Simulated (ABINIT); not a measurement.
# A GW chain in ABINIT: BaS (Fm-3m), part 3 of 3

Wanted: ground state, empty states, screening and self-energy for BaS (Fm-3m).

ABINIT 10.8.3; PBE and many-body steps on it, plane waves. Known limits of the many-body steps: not at the basis limit; screening head approximate.

So far. Step 4 (Empty states on the mesh, 4×4×4 mesh, 84 bands): On this mesh the gap is 2.095 eV. Step 5 (Screening, 4×4×4 mesh, 78 bands, screening to 98 eV): Local fields lower ε∞ by 17 %.

### 6. Self-energy, 4×4×4 mesh, 78 bands, screening to 98 eV

The self-energy is evaluated for the states that the input lists, and the levels follow from it, in one-shot runs by the linearised quasiparticle equation.

This step: G0W0 on PBE with spin-orbit coupling, plane waves, norm-conserving pseudopotentials.

Input file run.abi:

```
acell 3*1.0 Angstrom
rprim 
  0.000000000000 3.193750000000 3.193750000000
  3.193750000000 0.000000000000 3.193750000000
  3.193750000000 3.193750000000 0.000000000000
ntypat 2
znucl 56 16
natom 2
typat 1 2
xred 
  0.000000000000 0.000000000000 0.000000000000
  0.500000000000 0.500000000000 0.500000000000
pp_dirpath "pseudos"
pseudos "Ba.upf, S.upf"
ecut 20
nspinor 2
ngkpt 4 4 4
nshiftk 1
shiftk 0 0 0
kptopt 1
chksymbreak 0
istwfk *1
occopt 1
irdwfk 1
optdriver 4
nband 78
gwcalctyp 0
ecutsigx 20
symsigma 0
nkptgw 2
kptgw 
  0.0000000000 0.0000000000 0.0000000000
  0.5000000000 0.5000000000 0.0000000000
bdgw 
  13 22
  13 20
ecuteps 3.6
irdscr 1
ppmodel 1
indata_prefix "in"
outdata_prefix "out"
tmpdata_prefix "tmp"
```

On the command line:

```sh
$ OMP_NUM_THREADS=1 mpirun -n 4 abinit run.abi > log
```

Numbers of over 12 decimals in the logs are rounded to 6 here.

The program printed:

```text
.Version 10.8.3 of ABINIT. v10.8.2 released Aug 2026.

 Symmetries : space group Fm -3 m (#225); Bravais cF (face-center cubic)
[... echo of the input left out ...]
== DATASET  1 ==================================================================
-   mpi_nproc: 4, omp_nthreads: 1 (-1 if OMP is not activated)

--- !DatasetInfo
iteration_state: {dtset: 1, }
dimensions: {natom: 2, nkpt: 8, mband: 78, nsppol: 1, nspinor: 2, nspden: 1, mpw: 1893, }
cutoff_energies: {ecut:  20.0, pawecutdg:  -1.0, }
electrons: {nelect:   1.60000000E+01, charge:   0.00000000E+00, occopt:   1.00000000E+00, tsmear:   1.00000000E-02, }

 SIGMA: Calculation of the GW corrections

 Based on a program developped by R.W. Godby, V. Olevano, G. Onida, and L. Reining.
 Incorporated in ABINIT by V. Olevano, G.-M. Rignanese, and M. Torrent.
.Using double precision arithmetic ; gwpc =  8

[... cell and pseudopotentials left out ...]
--------------------------------------------------------------------------------

 ==== K-mesh for the wavefunctions ====
 Number of points in the irreducible wedge :     8
[... list of points left out ...]
 Together with 48 symmetry operations and time-reversal symmetry
 yields    64 points in the full Brillouin Zone.

 ==== Q-mesh for screening function ====
 Number of points in the irreducible wedge :     8
[... list of points left out ...]
 Together with 48 symmetry operations and time-reversal symmetry
 yields    64 points in the full Brillouin Zone.

 vcoul_init : cutoff-mode = AUXILIARY_FUNCTION
 q-points for optical limit:   1
     1)      0.000010    0.000020    0.000030
 setmesh: FFT mesh size selected  =    36x   36x   36
          total number of points  =        46656

 Number of electrons calculated from density =   16.0000; Expected =   16.0000
 average of density, n =  0.036391
 r_s =    1.8720
 omega_plasma =   18.4014 [eV]

 === KS Band Gaps ===
  >>>> For spin  1
   Minimum direct gap =   2.1843 [eV], located at k-point      :   0.5000  0.5000  0.0000
   Fundamental gap    =   2.0947 [eV], Top of valence bands at :   0.0000  0.0000  0.0000
                                       Bottom of conduction at :   0.5000  0.5000  0.0000
 SIGMA fundamental parameters:
 PLASMON POLE MODEL  1
 number of plane-waves for SigmaX                 1893
 number of plane-waves for SigmaC and W            137
 number of plane-waves for wavefunctions          1893
 number of bands                                    78
 number of independent spin polarizations            1
 number of spinorial components                      2
 number of k-points in IBZ                           8
 number of q-points in IBZ                           8
 number of symmetry operations                      48
 number of k-points in BZ                           64
 number of q-points in BZ                           64
 number of frequencies for dSigma/dE                 9
 frequency step for dSigma/dE [eV]                0.25
 number of omega for Sigma on real axis              0
 max omega for Sigma on real axis  [eV]           0.00
 zcut for avoiding poles [eV]                     0.10

 EPSILON^-1 parameters (SCR file):
 dimension of the eps^-1 matrix on file            137
 dimension of the eps^-1 matrix used               137
 number of plane-waves for wavefunctions          1893
 number of bands                                    78
 number of q-points in IBZ                           8
 number of frequencies                               2
 number of real frequencies                          1
 number of imag frequencies                          1

 matrix elements of self-energy operator (all in [eV])

 Perturbative Calculation

--- !SelfEnergy_ee
iteration_state: {dtset: 1, }
kpoint     : [   0.000,    0.000,    0.000, ]
spin       : 1
KS_gap     :    3.579
QP_gap     :    4.633
Delta_QP_KS:    1.054
data: !SigmaeeData |
     Band     E0 <VxcDFT>   SigX SigC(E0)      Z dSigC/dE  Sig(E)    E-E0       E
       13   3.734 -12.603 -15.715   2.480   0.771  -0.296 -13.090  -0.487   3.247
       14   3.734 -12.603 -15.717   2.482   0.771  -0.296 -13.091  -0.488   3.246
       15   3.734 -12.603 -15.705   2.474   0.772  -0.296 -13.088  -0.485   3.249
       16   3.734 -12.603 -15.707   2.475   0.772  -0.296 -13.088  -0.485   3.249
       17   7.314  -7.963  -3.984  -3.289   0.825  -0.212  -7.394   0.569   7.883
       18   7.314  -7.963  -3.984  -3.289   0.825  -0.212  -7.394   0.569   7.883
       19   7.566  -8.946  -4.519  -3.283   0.825  -0.213  -8.003   0.943   8.509
       20   7.566  -8.946  -4.518  -3.284   0.825  -0.213  -8.003   0.944   8.510
       21   7.566  -8.946  -4.520  -3.282   0.825  -0.212  -8.003   0.943   8.509
       22   7.566  -8.946  -4.518  -3.284   0.825  -0.213  -8.003   0.943   8.509

--- !SelfEnergy_ee
iteration_state: {dtset: 1, }
kpoint     : [   0.500,    0.500,    0.000, ]
spin       : 1
KS_gap     :    2.184
QP_gap     :    3.321
Delta_QP_KS:    1.136
data: !SigmaeeData |
     Band     E0 <VxcDFT>   SigX SigC(E0)      Z dSigC/dE  Sig(E)    E-E0       E
[...]
16   3.645 -12.577 -15.732   2.503   0.771  -0.298 -13.079  -0.503   3.142
       17   5.829  -7.958  -4.168  -3.024   0.828  -0.207  -7.324   0.634   6.463
       18   5.829  -7.958  -4.168  -3.024   0.828  -0.207  -7.324   0.634   6.463
       19   9.654 -10.950  -6.019  -3.225   0.824  -0.214  -9.545   1.405  11.059
       20   9.654 -10.950  -6.019  -3.225   0.824  -0.214  -9.545   1.405  11.059

== END DATASET(S) ==============================================================
================================================================================

 -outvars: echo values of variables after computation  --------
           etotal      0.0000000000E+00
            nband          78
             nkpt           8
          spgroup         225
 [... the other variables as echoed above ...]

 Calculation completed.
```

Elapsed: 50 s, on 4 MPI ranks of Arm Neoverse V2, shared host; peak memory 0.76 GiB; 3.3 min of CPU time.

Numbers from this step:

```yaml
g0w0_gap_on_the_points_computed: 3.214 eV
starting_gap_on_the_mesh: 2.095 eV
k_of_the_valence_top: 0, 0, 0
k_of_the_conduction_bottom: 0.5, 0.5, 0
z_at_the_valence_top: 0.772
z_at_the_conduction_bottom: 0.828
least_direct_g0w0_gap_on_the_computed_points: 3.321 eV
```

The gap on the mesh goes from 2.09 eV to 3.21 eV, a correction of +1.12 eV.

Limits: finite bands, cutoff and mesh; screening head approximate. v1 is the top filled band, c1 the lowest empty one. The levels before and after the correction (eV, zero at the valence-band top of each column):

|  | conduction bottom | valence top |
| --- | --- | --- |
| Kohn-Sham | 2.09 | 0.00 |
| G0W0 | 3.21 | 0.00 |

|  | level | energy (eV) |
| --- | --- | --- |
| Kohn-Sham | Γ v3-v1 | 0.000 |
| Kohn-Sham | Γ c1-c2 | 3.580 |
| Kohn-Sham | Γ c3 | 3.832 |
| Kohn-Sham | (0.5 0.5 0) v3 | -0.232 |
| Kohn-Sham | (0.5 0.5 0) v2-v1 | -0.090 |
| Kohn-Sham | (0.5 0.5 0) c1-c2 | 2.095 |
| Kohn-Sham | (0.5 0.5 0) c3 | 5.920 |
| G0W0 | Γ v3-v1 | -0.003 |
| G0W0 | Γ c1-c2 | 4.634 |
| G0W0 | Γ c3 | 5.260 |
| G0W0 | (0.5 0.5 0) v3 | -0.254 |
| G0W0 | (0.5 0.5 0) v2-v1 | -0.107 |
| G0W0 | (0.5 0.5 0) c1-c2 | 3.214 |
| G0W0 | (0.5 0.5 0) c3 | 7.810 |

### 7. Where the time went

Times are wall times on 4 MPI ranks of Arm Neoverse V2, shared host, good to a factor of about two.

| step | time | share | memory (GiB) |
| --- | --- | --- | --- |
| ground state | 9.7 s | 8 % | 0.29 |
| bands along the symmetry lines | 17 s | 13 % | 0.3 |
| empty states on the mesh | 22 s | 18 % | 0.3 |
| screening | 26 s | 21 % | 0.82 |
| self-energy | 50 s | 40 % | 0.76 |

### 8. Summary of results

| Property | Result |
| --- | --- |
| PBE gap | 2.09 eV, indirect |
| G0W0 gap on the mesh | 3.21 eV |
| GW settings | 4×4×4 mesh, 78 bands, screening to 98 eV, Godby-Needs plasmon pole |
| known limits | not at the basis limit; screening head approximate |

What this shows: G0W0 moves the gap on the mesh from 2.09 eV to 3.21 eV (+1.12 eV), with Z of 0.77 and 0.83 at the edges. Local fields lower the RPA ε∞ on this mesh from 6.03 to 5.04. Only 2 of the mesh's irreducible points were corrected, so a valley elsewhere could overtake. The dearest step here is «self-energy». Bands and cutoff are finite, so the gap is not at the basis limit. The miss can reach some tenths of an eV and take either sign; the mesh is an error of its own. In the G0W0 run levels were corrected at 2 k points alone, so a gap called «on the mesh» is the least over those, and an edge elsewhere would be missed. The long-wavelength limit of the screening leaves out the non-local commutator, which shifts ε∞.

[Paths, hosts, dates, memory and timing lines, banners, echoed tables and standing remarks are left out of the program output.]

[Logs are printed without paths, hosts, clocks, repeated set-up lines and the standing remarks that a program may print on its own settings, such as how far it seeks lower states.]

[Runs of the session that timed out or met a known fault of the program may be left out.]

[Hosts, paths, dates, database ids (printed as entryN), source tags and the programs' standing remarks are cut or masked in the printed files.]

[G0W0 gaps are taken among the corrected bands and points alone; a level outside them can change the order at an edge.]

[Where the unnamed code stands beside ABINIT at settings called matched, ABINIT's density can come from a denser mesh and the files from another edition; pairs whose starting gaps differed by over 0.03 eV were left out, so agreement reads better than it is.]
